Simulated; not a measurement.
# B2O3 (Cmc2_1): V_O (site 1), q = +2, part 2 of 2

Wanted: the geometry of V_O (site 1) at charge +2 in B2O3 (Cmc2_1), and the states that it brings. We take a cell of 80 host atoms with 1 O taken out.

Plane-wave PAW DFT, PBEsol; relaxation and single points of a defect supercell at fixed charge in a uniform background.

So far: The structure; Relaxing the atoms, PBEsol.

## 3. Levels and charges at this geometry

Level of this step: plane-wave PAW DFT, PBEsol; single point of a charged defect supercell on the structure relaxed with PBEsol.

This run also reports how far each state near the gap is spread.

Input file qp2.point/input.yaml:

```yaml
crystal:
  checkpoint: "../qp2.relax.run"
  host: checkpoint
total_charge: 2
basis:
  ecutwfc: 420
  xc_grid: 2
hamiltonian:
  xc: pbesol
kpoints:
  mp_grid: { grid: [1, 1, 1], shift: [0.25, 0.25, 0.25] }
scf:
  occupations: { method: fixed }
  max_iter: 80
output:
  forces: true
  eigenvalues: true
  charged_corrections:
    epsilon: [3.12, 2.97, 3.02]
    static_epsilon: [6.32, 6.24, 6.26]
    defect_position: [0.622559, 0.377441, 0.500093]
  eigenstates: { localisation: true }
  populations: true
  band_densities: [{ bands: [v1, v1] }, { bands: [c1, c1] }]
  write_density: true
  write_potential: true
  volumetric_format: npy
  elf: true
checkpoint:
  read: "../qp2.relax.run"
  write: "../qp2.point.run"
  compress: false
  write_wavefunctions: false
  write_every: 100000
```

Launch:

```console
$ dft run input.yaml --threads 2 --pin off --max-ram 3768MiB --backend cpu --events-out ev --progress --plain --runs-dir out
```

Numbers of over 12 decimals in the logs are rounded to 6 here.

What it wrote:

```text
[...]
crystal.checkpoint: the structure is that of <dir>, a `relax` run, at its step 7: its result, under pbesol at a charge of 2 e; 79 atoms read, 0 with a starting moment; crystal.structure_sha256 for this input is
[...]
Crystal: 79 atoms, lattice volume = 598.497 Å³
Basis set: ecut = 420 eV, 11727 PW (Γ), exchange–correlation on 128×128×120 points (8 copies of the dense FFT grid, shifted against one another)
Bands: 267, of which v1, the nominal top of the filled ones, is band 188 counted from 1 (187 counted from 0)
Symmetry: 1 space group operations
[...]
k-points: 1
[...]
SCF iter   1: F=—  HF=-31332.492183 eV  |F-HF|=—  |Δ(HF+E_count)|=         —  Δρ=3.56e-6  dr2=6.60e-8  ethr=5.54e-11  ⟨swp⟩=3.0  Hψ=629  notcnv=0
[...]
SCF iter   2: F=-31332.492183 eV  HF=-31332.492183 eV  |F-HF|=8.19e-9  |Δ(HF+E_count)|=  9.39e-10  Δρ=1.39e-6  dr2=1.73e-8  ethr=1.75e-11  ⟨swp⟩=8.0  Hψ=1377  notcnv=0
SCF 1 converged in 2 iterations: F = -31332.492183 eV  dr2 = 1.73e-8
[...]
SCF converged after 2 iterations
Free energy (F): -31332.492183 eV
[...]
Internal energy: -31332.492183 eV  (E = F + TS)
E sigma→0 (E₀):  -31332.492183 eV
Fermi energy:    5.650251 eV
[...]
--- Forces (eV/Å), atoms counted from 1 ---
  atom   1  B     -0.00181587     0.00118446     0.00024264
  atom   2  B     -0.00099849    -0.00059204    -0.00125292
  [... 1 atom left out ...]
  atom   4  B     -0.00099293    -0.00028838    -0.00285401
  [... 4 atoms left out ...]
  atom   9  O     -0.00448989     0.00233637     0.00246337
  [... 2 atoms left out ...]
  atom  12  B     -0.00044622    -0.00475299     0.00037195
  [... 4 atoms left out ...]
  atom  17  O     -0.00239693     0.00194973    -0.00079459
  [... 30 atoms left out ...]
  atom  48  O     -0.00040108     0.00267248     0.00064814
  atom  49  O      0.00151204     0.00061744     0.00040507
  [... 10 atoms left out ...]
  atom  60  B      0.00214766     0.00079710    -0.00235582
  [... 6 atoms left out ...]
  atom  67  O      0.00243671     0.00123682     0.00146277
  [... 4 atoms left out ...]
  atom  72  B      0.00066898    -0.00112061     0.00072471
  [... 6 atoms left out ...]
  atom  79  O      0.00290476     0.00043238    -0.00095747
  max |Σ_I F_I| component: 6.13e-5 eV/Å
[...]
F Makov-Payne    = n/a  (the rows are of the electrons' constant alone; dft place-levels tells what screens the charge)
[...]
--- Band table (eV) ---
[...]
--- Löwdin populations: 79 sites ---
  site symbol       q [e]
     0      B      2.3914
     1      B      2.3911
  [... 1 atom left out ...]
     3      B      2.3864
  [... 4 atoms left out ...]
     8      O      6.2690
  [... 2 atoms left out ...]
    11      B      2.3131
  [... 4 atoms left out ...]
    16      O      6.2620
  [... 30 atoms left out ...]
    47      O      6.2547
    48      O      6.2547
  [... 10 atoms left out ...]
    59      B      2.3865
  [... 6 atoms left out ...]
    66      O      6.2689
  [... 4 atoms left out ...]
    71      B      2.3130
  [... 6 atoms left out ...]
    78      O      6.2620
  spilling = 0.007334 (of n_electrons = 376.000000)
--- Band densities, each state counted as filled ---
  window                                       electrons  max residual (eV)  cut levels
  bands: [v1, v1]                               2.000000             1.0e-9           0
  bands: [c1, c1]                               2.000000             1.1e-4           0
```

Run time: 13 s. Hardware: 2 threads of Arm Neoverse V2, shared host; peak memory 1 GiB; 26 s of CPU time.

From eigenstates.tsv, first k-point; energies on the run's zero. The participation number counts the atoms that a state is spread over, of 79; bands count from 0.

| spin | band | energy (eV) | occupation | participation | largest share on | share |
| --- | --- | --- | --- | --- | --- | --- |
| both | 182 | 5.416 | 2.00 | 24.0 | O65 | 0.12 |
| both | 183 | 5.457 | 2.00 | 22.8 | O36 | 0.11 |
| both | 184 | 5.522 | 2.00 | 22.9 | O6 | 0.14 |
| both | 185 | 5.565 | 2.00 | 19.6 | O26 | 0.12 |
| both | 186 | 5.602 | 2.00 | 17.9 | O26 | 0.13 |
| both | 187 | 5.650 | 2.00 | 23.9 | O26 | 0.13 |
| both | 188 | 11.188 | 0.00 | 6.7 | B72 | 0.25 |
| both | 189 | 11.966 | 0.00 | 6.1 | B12 | 0.27 |
| both | 190 | 13.421 | 0.00 | 19.5 | B72 | 0.13 |
| both | 191 | 14.170 | 0.00 | 36.4 | B14 | 0.08 |
| both | 192 | 14.376 | 0.00 | 39.6 | B60 | 0.07 |

Under PBEsol at one point at (¼, ¼, ¼), the highest filled state is spread over 24 of 79 atoms, and the lowest empty one, 5.54 eV above it, is spread over 7 of 79 atoms.

Valence electrons by atom (Löwdin), nearest atoms first, with the excess over far atoms of the same element, which can also hold differences between inequivalent host sites (the log counts sites from 0):

| atom | distance from the centre (Å) | electrons | excess |
| --- | --- | --- | --- |
| B12 | 1.95 | 2.313 | -0.077 |
| B72 | 1.95 | 2.313 | -0.078 |
| O48 | 2.33 | 6.255 | -0.074 |
| O49 | 2.33 | 6.255 | -0.074 |
| O9 | 2.41 | 6.269 | -0.059 |
| O67 | 2.42 | 6.269 | -0.059 |
| O17 | 2.45 | 6.262 | -0.066 |
| O79 | 2.46 | 6.262 | -0.066 |

Smooth density of the highest filled band in the ab plane at fractional z = 0.500, through the centre, with atoms of O and B within 0.45 Å of it.

Ten steps, logarithmic in the rise over the least value, from '0' (-0.01 × 1e-2 Å⁻³) to '9' (7.24 × 1e-2 Å⁻³), each cell a mean:
```
2443100254110000012245300
2575100232100112001343100
1389620133210126510133200
1159851012110014420011111
1125652000000000110000000
1211331000000000000000011
3441010000012110000000134
7553100000013321100000036
7543200000002311100000014
3422100000000110100000001
0101100100000000000010000
0111101221000000011122000
1332100221000000001222100
1354100011000000000232000
0156300011100000000122100
0047631000110000000001000
2114431000000000000000001
2321111000000110000000122
4542000000011121000000135
8564100000012222000000136
7644200000001211000000014
3421100110000000000110001
0100102331000000001332000
1111112553100000011355200
```
Columns run along a (9.1 Å), rows up along b (9.1 Å). Atoms in or near the plane, at fractional coordinates: O at (0.04, 0.17), O at (0.33, 0.46), B at (0.45, 0.32), B at (0.16, 0.00), O at (0.12, 0.38), O at (0.04, 0.67), O at (0.33, 0.96), B at (0.49, 0.85), B at (0.15, 0.51), O at (0.12, 0.88), O at (0.54, 0.17), O at (0.83, 0.46), B at (0.00, 0.33), B at (0.67, 0.00) and more.

Smooth density of the lowest empty band in the ab plane at fractional z = 0.500, through the centre, with atoms of O and B within 0.45 Å of it.

Ten steps, logarithmic in the rise over the least value, from '0' (0.00 Å⁻³) to '9' (0.32 Å⁻³), each cell a mean:
```
0000000000000000000000000
0000000011000123100000000
0000000000011013200000000
0000000000144311100000000
0000000000146531100000000
0000000000014531111000000
0000000000122330222100001
0110000000135532443200000
0110000000014654665310000
0000100100000224577410000
0002431231023468866410000
0002554354134578995224320
0111455366245678997235531
0131133234367777776254332
1132100134488876665234212
0011111256689976654301201
0000001256768876544210000
0000001235664655433210000
0000000123332332222110000
0000000000003354101100000
0000000000013534200000000
0000000000002431100000000
0000000000001232000000000
0000000100000012100000000
```
Columns run along a (9.1 Å), rows up along b (9.1 Å). Atoms in or near the plane, at fractional coordinates: O at (0.04, 0.17), O at (0.33, 0.46), B at (0.45, 0.32), B at (0.16, 0.00), O at (0.12, 0.38), O at (0.04, 0.67), O at (0.33, 0.96), B at (0.49, 0.85), B at (0.15, 0.51), O at (0.12, 0.88), O at (0.54, 0.17), O at (0.83, 0.46), B at (0.00, 0.33), B at (0.67, 0.00) and more.

Electrostatic potential energy in the ab plane at fractional z = 0.500, through the centre, with atoms of O and B within 0.45 Å of it. With pseudopotentials it is smooth inside the atoms' cores, unlike the true potential.

Ten even steps from '0' (-42 eV) to '9' (13 eV), each cell a mean:
```
9864125213789865203311589
8412467522567621356731377
3400278876511410058886652
0331279998720141149999850
1366589999862266579999974
5689999999986678999999997
2479999999984258999999996
1148999999994116899999997
5237999999997313678999999
8656789999999864226899999
9841378899999986102789999
9850046348999998522336999
9753136213899999876312689
8412577511689999988731477
4400278864458899999986653
0331279986114899999999861
0266689997301689999999974
4578999998743689999999997
2379999999873258999999996
2148999999984126999999997
5237999999998325899999999
8656899999999866789999999
9852378899999974358889999
9850036347999984005436999
```
Columns run along a (9.1 Å; values clipped at the 3rd and 97th percentile), rows up along b (9.1 Å). Atoms in or near the plane, at fractional coordinates: O at (0.04, 0.17), O at (0.33, 0.46), B at (0.45, 0.32), B at (0.16, 0.00), O at (0.12, 0.38), O at (0.04, 0.67), O at (0.33, 0.96), B at (0.49, 0.85), B at (0.15, 0.51), O at (0.12, 0.88), O at (0.54, 0.17), O at (0.83, 0.46), B at (0.00, 0.33), B at (0.67, 0.00) and more.

From the caveats of place-levels on the PBEsol run of this state at one point at (¼, ¼, ¼), each cut to its opening words:

- charge +2: how wide its charge is, is not read beside other atoms or cores, and a band state would take no correction
- charge +2: its displacements don't fall off away from the defect: farther atoms stand 0.022 Å off the host's places

## 4. Results

| Item | Value |
| --- | --- |
| charge | +2 |
| total moment | none, the run has no spin polarisation |
| energy gained in the first finished relaxation of this state as set up | 8.03 eV, from the randomly displaced start |
| largest displacement from the ideal sites | 0.57 Å |
| atoms nearest to the centre | B 1.95, B 1.95, O 2.33, O 2.33, O 2.41, O 2.42, O 2.45, O 2.46 Å |
| correction by place-levels, image charge and alignment (PBEsol) | 0.94 eV |
| highest filled state at the first k-point | spread over 24 of 79 atoms |
| lowest empty state at the first k-point | 5.54 eV above it, spread over 7 of 79 atoms |

**Reading.** At charge +2 the cell relaxes by 8.03 eV from its start (a figure that depends in part on that start) in its first finished relaxation; after the last one (PBEsol) atoms stand up to 0.57 Å from the ideal sites; at the first k-point the highest filled state is spread over 24 of 79 atoms and the lowest empty one lies 5.54 eV above it. place-levels (PBEsol) holds charge +2 at 0 μB, and puts (+2/+1) at 3.01 eV (no change of the lowest state) above the valence top, with a gap of 8.41 eV. The energy fell by 8.035 eV from the randomly displaced start; against the sites as typed, B12 ends farthest off, by 0.57 Å, once the mean shift is taken out. Limits: one k-point off the zone centre stands for the whole zone; the images are only 8.3 Å apart; PBEsol makes the gap too small and tends to spread out bound carriers.

[Logs are printed without paths, hosts, clocks, repeated set-up lines and the standing remarks that a program may print on its own settings, such as how far it seeks lower states.]

[Hosts, paths, dates, database ids (printed as entryN), source tags and the programs' standing remarks are cut or masked in the printed files.]

[A defect's name tells the site on which it was built; relaxed atoms can leave that site.]

[For some hosts the program warned that the k-mesh of the response run may be too coarse for force constants and the static dielectric constant; such warnings are not shown here.]
